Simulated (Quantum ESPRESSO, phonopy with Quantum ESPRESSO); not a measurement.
# GaAs (F-43m): phonons against volume, part 5 of 7

Which modes of GaAs drive its thermal expansion?

Experimental results on record:
- volume expansion coefficient 16.2 1e-6/K, heat capacity C_P per formula unit 46.8 J/mol/K and bulk modulus 74.8 GPa near room temperature (given in “High-Throughput Prediction of Finite-Temperature Properties using the Quasi-Harmonic Approximation”, 2016, arXiv:1603.06924)

Quantum ESPRESSO 7.5; DFT LDA, scalar-relativistic, plane waves, GBRV ultrasoft pseudopotentials.

So far. Step 4 (Ground state at this cell): On a basis chosen for the relaxed cell the pressure is -0.037 GPa, small enough for phonons. Step 5 (A displaced supercell, k-mesh 4×4×4): At this level the gap is 0.48 eV on the k-mesh of the self-consistent run, which can miss the band edges.

## 7. Phonons, k-mesh 8×8×8, supercell k mesh 4×4×4

This step: DFT LDA, scalar-relativistic, plane waves, GBRV ultrasoft pseudopotentials (phonopy with Quantum ESPRESSO 4.10.0 / 7.5).

The job ended after 14 min (4 threads of Intel Xeon Platinum 8488C (Sapphire Rapids), shared host; 54 min of CPU time).

Numbers from this step:

* point group: -43m
* highest frequency: 271.3 cm⁻¹
* Debye temperature from the second moment: 374 K
* lowest frequency on the path: 0 cm⁻¹
* zero-point energy: 0.06792 eV/cell
* Γ frequencies: 0, 0, 0, 271.2, 271.2, 271.2 cm⁻¹ (negative: imaginary)

Phonopy, no LO-TO term. The phonon branches at the labelled points (cm⁻¹):

```
    point  branch 1  branch 2  branch 3  branch 4  branch 5  branch 6
        Γ         0         0         0       271       271       271
  halfway        53        53       136       264       264       268
        X        74        74       222       238       256       256
  halfway        73        91       218       230       256       261
        U        70       118       207       222       258       267
jump to K        70       118       207       222       258       267
  halfway        44        78       138       260       266       268
        Γ         0         0         0       271       271       271
  halfway        40        40       126       266       268       268
        L        58        58       206       239       264       264
  halfway        68       106       198       230       262       267
        W        94       114       211       211       260       266
  halfway        84        94       216       224       258       262
        X        74        74       222       238       256       256
```

The phonon branches as a text plot (rows in cm⁻¹):

```
    266 |*********     ****************************************
    254 |         **********  **               *            *****
    243 |          ***                          ****
    232 |             ***   **                      ***       ***
    220 |            *******                           ***  *****
    209 |          **    **                      ***     ****
    198 |                  *                    *   *****
    187 |         *
    175 |                   **                 *
    164 |       **            **
    153 |                                    **
    141 |                       *
    130 |     **           *                *
    119 |                 * **                         ****
    107 |    *           *       **                   *    **
     96 |              **     **           *         *    ****
     85 |                                               **   ***
     73 |  **     *********     *  **               *  *       **
     62 |       **         ***           **     *******
     51 |     **              ** **          ***
     40 | *  *                  ******      *
     28 |  **                      **   *  *
     17 | *                          *   **
      6 |*                            ***
         Γ           X  U|K            Γ         L        W     X
```

Harmonic. Thermo, by row:

```
T (K)  F_vib (meV/atom)  S (J/mol-atom/K)  C_V (J/mol-atom/K)
    0             33.96                 0                   0
   50             33.21             4.279               6.961
  100             29.13             11.53               14.47
  150             21.35             18.34               18.91
  200              10.3             24.12               21.18
  250             -3.49             28.99               22.41
  300            -19.62             33.15               23.13
  350            -37.75             36.75               23.59
  400            -57.63             39.92               23.89
  450            -79.06             42.74                24.1
  500            -101.9             45.29               24.26
  550              -126             47.61               24.38
  600            -151.2             49.73               24.46
  650            -177.5              51.7               24.53
  700            -204.8             53.52               24.59
  750            -232.9             55.21               24.63
  800              -262              56.8               24.67
  850            -291.8              58.3                24.7
  900            -322.4             59.71               24.73
  950            -353.7             61.05               24.75
 1000            -385.6             62.32               24.77
```

The modes has structure finer than the step of the table below, so its rows give means over 10 cm⁻¹, whole bins alone (the curve runs from -10 to 289 cm⁻¹). Peaks (cm⁻¹: height): As 59.7: 0.0203, 266.8: 0.105; Ga 69.1: 0.0227, 266.8: 0.108.

Phonopy on the run's constants, 17x17x17 mesh, Gaussian sigma 2.1 cm⁻¹. Table of modes by wavenumber; means over each step; values in 1/cm⁻¹/cell:

```csv
wavenumber (cm⁻¹),As,Ga
0,3.3e-5,3.1e-5
10,3.1e-4,2.9e-4
20,0.00115,0.00109
30,0.00273,0.00261
40,0.00497,0.00488
50,0.00975,0.00988
60,0.0191,0.0202
70,0.0190,0.0215
80,0.0119,0.0137
90,0.00847,0.00943
100,0.00813,0.00857
110,0.00850,0.00869
120,0.00715,0.00715
130,0.00200,0.00187
140,0.00202,0.00184
150,0.00273,0.00249
160,0.00345,0.00314
170,0.00453,0.00413
180,0.00625,0.00576
190,0.00986,0.00927
200,0.0118,0.0105
210,0.00513,0.00276
220,0.00607,0.00551
230,0.0105,0.0119
240,0.0103,0.0115
250,0.0101,0.0104
260,0.0619,0.0574
270,0.0522,0.0536
280,1.7e-4,1.8e-4
```

No LO-TO term. The modes at Γ (shares of kinetic energy by element, %):

| mode | frequency (cm⁻¹) | symmetry | Ga % | As % |
| --- | --- | --- | --- | --- |
| 1 | 0.0 | T2 | 48 | 52 |
| 2 | 0.0 | T2 | 48 | 52 |
| 3 | 0.0 | T2 | 48 | 52 |
| 4 | 271.2 | T2 | 52 | 48 |
| 5 | 271.2 | T2 | 52 | 48 |
| 6 | 271.2 | T2 | 52 | 48 |

Displacements in mode 6 (271.2 cm⁻¹), the largest set to 1:
```
Ga1  0.00  1.00  0.03
As2  0.00 -0.93 -0.03
```

No mode is imaginary beyond numerical noise along the path.

The time given is that of the 2 pw.x runs on displaced cells behind this step.

## 8. Ground state at this cell, V/V0 1.015

A tight ground state at this cell gives the energy of this member; its pressure is the stress at this cutoff, which can carry an offset from the finite basis.

This step: DFT LDA, scalar-relativistic, plane waves, GBRV ultrasoft pseudopotentials (Quantum ESPRESSO 7.5).

System of this step: GaAs. The structure is cubic, space group F-43m (No. 216). The conventional cell has a = 5.632 Å, b = 5.632 Å, c = 5.632 Å, α = 90.00°, β = 90.00°, γ = 90.00°. Nearest to Ga lie 4 As at 2.44 Å. Nearest to As lie 4 Ga at 2.44 Å. Farther neighbours are not listed.

File scf.in:

```
&CONTROL
  calculation = 'scf'
  prefix      = 'x'
  outdir      = './tmp'
  pseudo_dir  = './pseudo'
  tprnfor     = .true.
  tstress     = .true.
/
&SYSTEM
  ibrav       = 0
  nat         = 2
  ntyp        = 2
  ecutwfc     = 45.0
  ecutrho     = 270.0
  occupations = 'smearing'
  smearing    = 'gaussian'
  degauss     = 0.002
/
&ELECTRONS
  conv_thr         = 1.0d-12
  mixing_beta      = 0.7
  electron_maxstep = 100
/
ATOMIC_SPECIES
 Ga     69.7230  Ga.upf
 As     74.9216  As.upf
CELL_PARAMETERS angstrom
     0.000000000    2.815769348    2.815769348
     2.815769348    0.000000000    2.815769348
     2.815769348    2.815769348    0.000000000
ATOMIC_POSITIONS crystal
 Ga     0.000000000   0.000000000   0.000000000
 As     0.250000000   0.250000000   0.250000000
K_POINTS automatic
 12 12 12 0 0 0
```

On the command line:

```
$ OMP_NUM_THREADS=1 mpirun -n 4 pw.x -nk 4 -in scf.in > scf.out
```

Log:

```text
[banner, memory and clock lines left out]
Program PWSCF v.7.5

     Message from routine setup:
     using ibrav=0 with symmetry is DISCOURAGED, use correct ibrav instead

     G-vector sticks info

     bravais-lattice index     =            0
     lattice parameter (alat)  =       7.5251  a.u.
     unit-cell volume          =     301.3130 (a.u.)^3
     number of atoms/cell      =            2
     number of atomic types    =            2
[...]
Total force =     0.000000     Total SCF correction =     0.000000

     Computing stress (Cartesian axis) and pressure

          total   stress  (Ry/bohr**3)                   (kbar)     P=      -11.23
  -0.00007637   0.00000000  -0.00000000          -11.23        0.00       -0.00
   0.00000000  -0.00007637  -0.00000000            0.00      -11.23       -0.00
  -0.00000000  -0.00000000  -0.00007637           -0.00       -0.00      -11.23

     XML data file, charge density, pseudopotentials, collected wavefunctions
[key lines of the parts left out:]
!    total energy              =    -454.82629649 Ry
the Fermi energy is     7.3407 ev
convergence has been achieved in  16 iterations
```

The job ended after 14 s (4 MPI ranks).

At this level the gap is 0.38 eV on the k-mesh of the self-consistent run, which can miss the band edges.

## 9. A displaced supercell, k-mesh 4×4×4 (run 2)

One atom (for the harmonic constants) or a pair of atoms (for the cubic ones) is moved by a few hundredths of an ångström; the forces on all atoms give a column of force constants. The threshold is tight because the forces are small.

System of this step: GaAs. The structure is monoclinic, space group Cm (No. 8). The conventional cell has a = 13.794 Å, b = 7.964 Å, c = 7.964 Å, α = 90.00°, β = 125.26°, γ = 90.00°. Nearest to Ga lie 4 As at 2.42 to 2.45 Å. Ga has 4 As at 2.44 Å nearest. Nearest to Ga lie 4 As at 2.44 Å. Nearest to Ga lie 4 As at 2.44 Å. Farther neighbours are not listed.

File disp-00001.in:

```
&CONTROL
  calculation = 'scf'
  prefix      = 'x'
  outdir      = './tmp'
  pseudo_dir  = './pseudo'
  tprnfor     = .true.
  disk_io     = 'none'
/
&SYSTEM
  ibrav       = 0
  nat         = 16
  ntyp        = 2
  ecutwfc     = 45.0
  ecutrho     = 270.0
  occupations = 'smearing'
  smearing    = 'gaussian'
  degauss     = 0.002
/
&ELECTRONS
  conv_thr         = 1.0d-11
  mixing_beta      = 0.7
  electron_maxstep = 100
/
ATOMIC_SPECIES
 Ga     69.7230  Ga.upf
 As     74.9216  As.upf
CELL_PARAMETERS angstrom
     0.000000000    5.631538695    5.631538695
     5.631538695    0.000000000    5.631538695
     5.631538695    5.631538695    0.000000000
ATOMIC_POSITIONS crystal
 Ga     0.002511238   0.000000000   0.000000000
 Ga     0.500000000   0.000000000   0.000000000
 Ga     0.000000000   0.500000000   0.000000000
 Ga     0.500000000   0.500000000   0.000000000
 Ga     0.000000000   0.000000000   0.500000000
 Ga     0.500000000   0.000000000   0.500000000
 Ga     0.000000000   0.500000000   0.500000000
 Ga     0.500000000   0.500000000   0.500000000
 As     0.125000000   0.125000000   0.125000000
 As     0.625000000   0.125000000   0.125000000
 As     0.125000000   0.625000000   0.125000000
 As     0.625000000   0.625000000   0.125000000
 As     0.125000000   0.125000000   0.625000000
 As     0.625000000   0.125000000   0.625000000
 As     0.125000000   0.625000000   0.625000000
 As     0.625000000   0.625000000   0.625000000
K_POINTS automatic
 4 4 4 0 0 0
```

On the command line:

```
$ OMP_NUM_THREADS=1 mpirun -n 2 pw.x -nk 2 -in disp-00001.in > disp-00001.out
```

Log:

```text
[banner, memory and clock lines left out]
Program PWSCF v.7.5

     Message from routine setup:
     using ibrav=0 with symmetry is DISCOURAGED, use correct ibrav instead

     G-vector sticks info

     bravais-lattice index     =            0
     lattice parameter (alat)  =      15.0502  a.u.
     unit-cell volume          =    2410.5038 (a.u.)^3
     number of atoms/cell      =           16
     number of atomic types    =            2
[...]
atom    2 type  1   force =     0.00000625    0.00064487    0.00064487
     atom    3 type  1   force =     0.00032584   -0.00054515    0.00031877
[...]
atom   15 type  2   force =    -0.00010541    0.00000428    0.00000428
     atom   16 type  2   force =     0.00010457    0.00000481    0.00000481

     Total force =     0.009582     Total SCF correction =     0.000002
     Message from routine punch:
     Nothing written, as per user request (disk_io='none')
[key lines of the parts left out:]
!    total energy              =   -3638.60702531 Ry
the Fermi energy is     7.2952 ev
convergence has been achieved in  17 iterations
```

The job ended after 15 min (2 MPI ranks; 30 min of CPU time).

## 10. Phonons, k-mesh 8×8×8, supercell k mesh 4×4×4 (run 2)

This step: DFT LDA, scalar-relativistic, plane waves, GBRV ultrasoft pseudopotentials (phonopy with Quantum ESPRESSO 4.10.0 / 7.5).

The job ended after 15 min (4 threads; 59 min of CPU time).

Phonopy, no LO-TO term. Phonon branches along the path, in cm⁻¹:

```csv
point,branch 1,branch 2,branch 3,branch 4,branch 5,branch 6
Γ,0,0,0,266,266,266
halfway,54,54,133,259,259,263
X,76,76,218,234,249,249
halfway,74,92,214,226,250,255
U,71,119,203,218,252,260
jump to K,71,119,203,218,252,260
halfway,45,78,136,256,261,262
Γ,0,0,0,266,266,266
halfway,41,41,124,261,262,262
L,59,59,205,233,258,258
halfway,69,106,195,225,256,261
W,95,115,207,207,254,260
halfway,85,95,212,220,252,256
X,76,76,218,234,249,249
```

The phonon branches as a text plot (rows in cm⁻¹):

```
    261 |*********      **************************************
    250 |         **********  **               *       **********
    239 |          ***                          *
    228 |             ***   **                   ******       ***
    216 |            *******                           ***  *****
    205 |          **    **                      ****    ****
    194 |                  *                    *    ****
    183 |         *
    172 |                   **                 *
    161 |       **            **
    150 |                                    **
    139 |     **                *
    128 |                  *                *
    117 |                ** **                         *****
    105 |    *                ** **                   *     *
     94 |              **                  *         *   *****
     83 |             *         *                       *    ***
     72 |  **     **********       **               * **        *
     61 |       **          **   **      **     ******
     50 |     **              ***            ***
     39 | *  *                   *****      *
     28 |  **                      **   *  *
     17 | *                          *  ***
      6 |*                            **
         Γ           X  U|K            Γ         L        W     X
```

No mode is imaginary beyond numerical noise along the path. The highest zone-centre mode (no LO–TO term) moved by -1.8 % for a volume change of +1.5 %.

The time given is that of the 2 pw.x runs on displaced cells behind this step.

## 11. Self-consistent run, V/V0 0.985

A tight ground state at this cell gives the energy of this member; its pressure is the stress at this cutoff, which can carry an offset from the finite basis.

This step: DFT LDA, scalar-relativistic, plane waves, GBRV ultrasoft pseudopotentials (Quantum ESPRESSO 7.5).

System of this step: GaAs. The structure is cubic, space group F-43m (No. 216). Conventional cell: a = 5.575 Å, b = 5.575 Å, c = 5.575 Å, α = 90.00°, β = 90.00°, γ = 90.00°. Ga has 4 As at 2.41 Å nearest. As has 4 Ga at 2.41 Å nearest. Farther neighbours are not listed.

scf.in: that of step 8 with these lines changed.

```diff
@@ -27,5 +27,5 @@
 CELL_PARAMETERS angstrom
-     0.000000000    2.815769348    2.815769348
-     2.815769348    0.000000000    2.815769348
-     2.815769348    2.815769348    0.000000000
+     0.000000000    2.787749883    2.787749883
+     2.787749883    0.000000000    2.787749883
+     2.787749883    2.787749883    0.000000000
 ATOMIC_POSITIONS crystal
```

On the command line:

```
$ OMP_NUM_THREADS=1 mpirun -n 4 pw.x -nk 4 -in scf.in > scf.out
```

Log:

```text
[banner, memory and clock lines left out]
Program PWSCF v.7.5

     Message from routine setup:
     using ibrav=0 with symmetry is DISCOURAGED, use correct ibrav instead

     G-vector sticks info

     bravais-lattice index     =            0
     lattice parameter (alat)  =       7.4502  a.u.
     unit-cell volume          =     292.4072 (a.u.)^3
     number of atoms/cell      =            2
     number of atomic types    =            2
[...]
Total force =     0.000000     Total SCF correction =     0.000000

     Computing stress (Cartesian axis) and pressure

          total   stress  (Ry/bohr**3)                   (kbar)     P=       11.45
   0.00007786   0.00000000  -0.00000000           11.45        0.00       -0.00
   0.00000000   0.00007786  -0.00000000            0.00       11.45       -0.00
  -0.00000000  -0.00000000   0.00007786           -0.00       -0.00       11.45

     XML data file, charge density, pseudopotentials, collected wavefunctions
[key lines of the parts left out:]
!    total energy              =    -454.82603579 Ry
the Fermi energy is     7.9500 ev
convergence has been achieved in  16 iterations
```

Run time: 9.7 s. Hardware: 4 MPI ranks.

The run ends at a pressure of 1.15 GPa.

## 12. A displaced supercell, k-mesh 3×3×3

One atom (for the harmonic constants) or a pair of atoms (for the cubic ones) is moved by a few hundredths of an ångström; the forces on all atoms give a column of force constants. The threshold is tight because the forces are small.

System of this step: GaAs. The structure is monoclinic, space group Cm (No. 8). The conventional cell has a = 13.657 Å, b = 7.885 Å, c = 7.885 Å, α = 90.00°, β = 125.26°, γ = 90.00°. Ga has 4 As at 2.40 to 2.43 Å nearest. Ga has 4 As at 2.41 Å nearest. Nearest to Ga lie 4 As at 2.41 Å. Ga has 4 As at 2.41 Å nearest. Farther neighbours are not listed.

disp-00001.in: that of step 9 with these lines changed.

```diff
@@ -27,7 +27,7 @@
 CELL_PARAMETERS angstrom
-     0.000000000    5.631538695    5.631538695
-     5.631538695    0.000000000    5.631538695
-     5.631538695    5.631538695    0.000000000
+     0.000000000    5.575499767    5.575499767
+     5.575499767    0.000000000    5.575499767
+     5.575499767    5.575499767    0.000000000
 ATOMIC_POSITIONS crystal
- Ga     0.002511238   0.000000000   0.000000000
+ Ga     0.002536479   0.000000000   0.000000000
  Ga     0.500000000   0.000000000   0.000000000
@@ -48,2 +48,2 @@
 K_POINTS automatic
- 4 4 4 0 0 0
+ 3 3 3 0 0 0
```

On the command line:

```
$ OMP_NUM_THREADS=1 mpirun -n 2 pw.x -nk 2 -in disp-00001.in > disp-00001.out
```

Log:

```text
[banner, memory and clock lines left out]
Program PWSCF v.7.5

     Message from routine setup:
     using ibrav=0 with symmetry is DISCOURAGED, use correct ibrav instead

     G-vector sticks info

     bravais-lattice index     =            0
     lattice parameter (alat)  =      14.9004  a.u.
     unit-cell volume          =    2339.2574 (a.u.)^3
     number of atoms/cell      =           16
     number of atomic types    =            2
[...]
atom    2 type  1   force =     0.00000637    0.00067504    0.00067504
     atom    3 type  1   force =     0.00033998   -0.00055342    0.00033463
[...]
atom   15 type  2   force =    -0.00010391    0.00000248    0.00000248
     atom   16 type  2   force =     0.00010284    0.00000303    0.00000303

     Total force =     0.010439     Total SCF correction =     0.000002
     Message from routine punch:
     Nothing written, as per user request (disk_io='none')
[key lines of the parts left out:]
!    total energy              =   -3638.59193772 Ry
the Fermi energy is     7.9663 ev
convergence has been achieved in  17 iterations
```

The job ended after 6.1 min (2 MPI ranks).

(Continued in part 6 of 7.)

[Logs are printed without paths, hosts, clocks, repeated set-up lines and the standing remarks that a program may print on its own settings, such as how far it seeks lower states.]

[Hosts, paths, dates, database ids (printed as entryN), source tags and the programs' standing remarks are cut or masked in the printed files.]

[A step with changed settings may run another functional than the one named; its input shows which.]

[Of the runs on displaced cells, only some may be shown.]
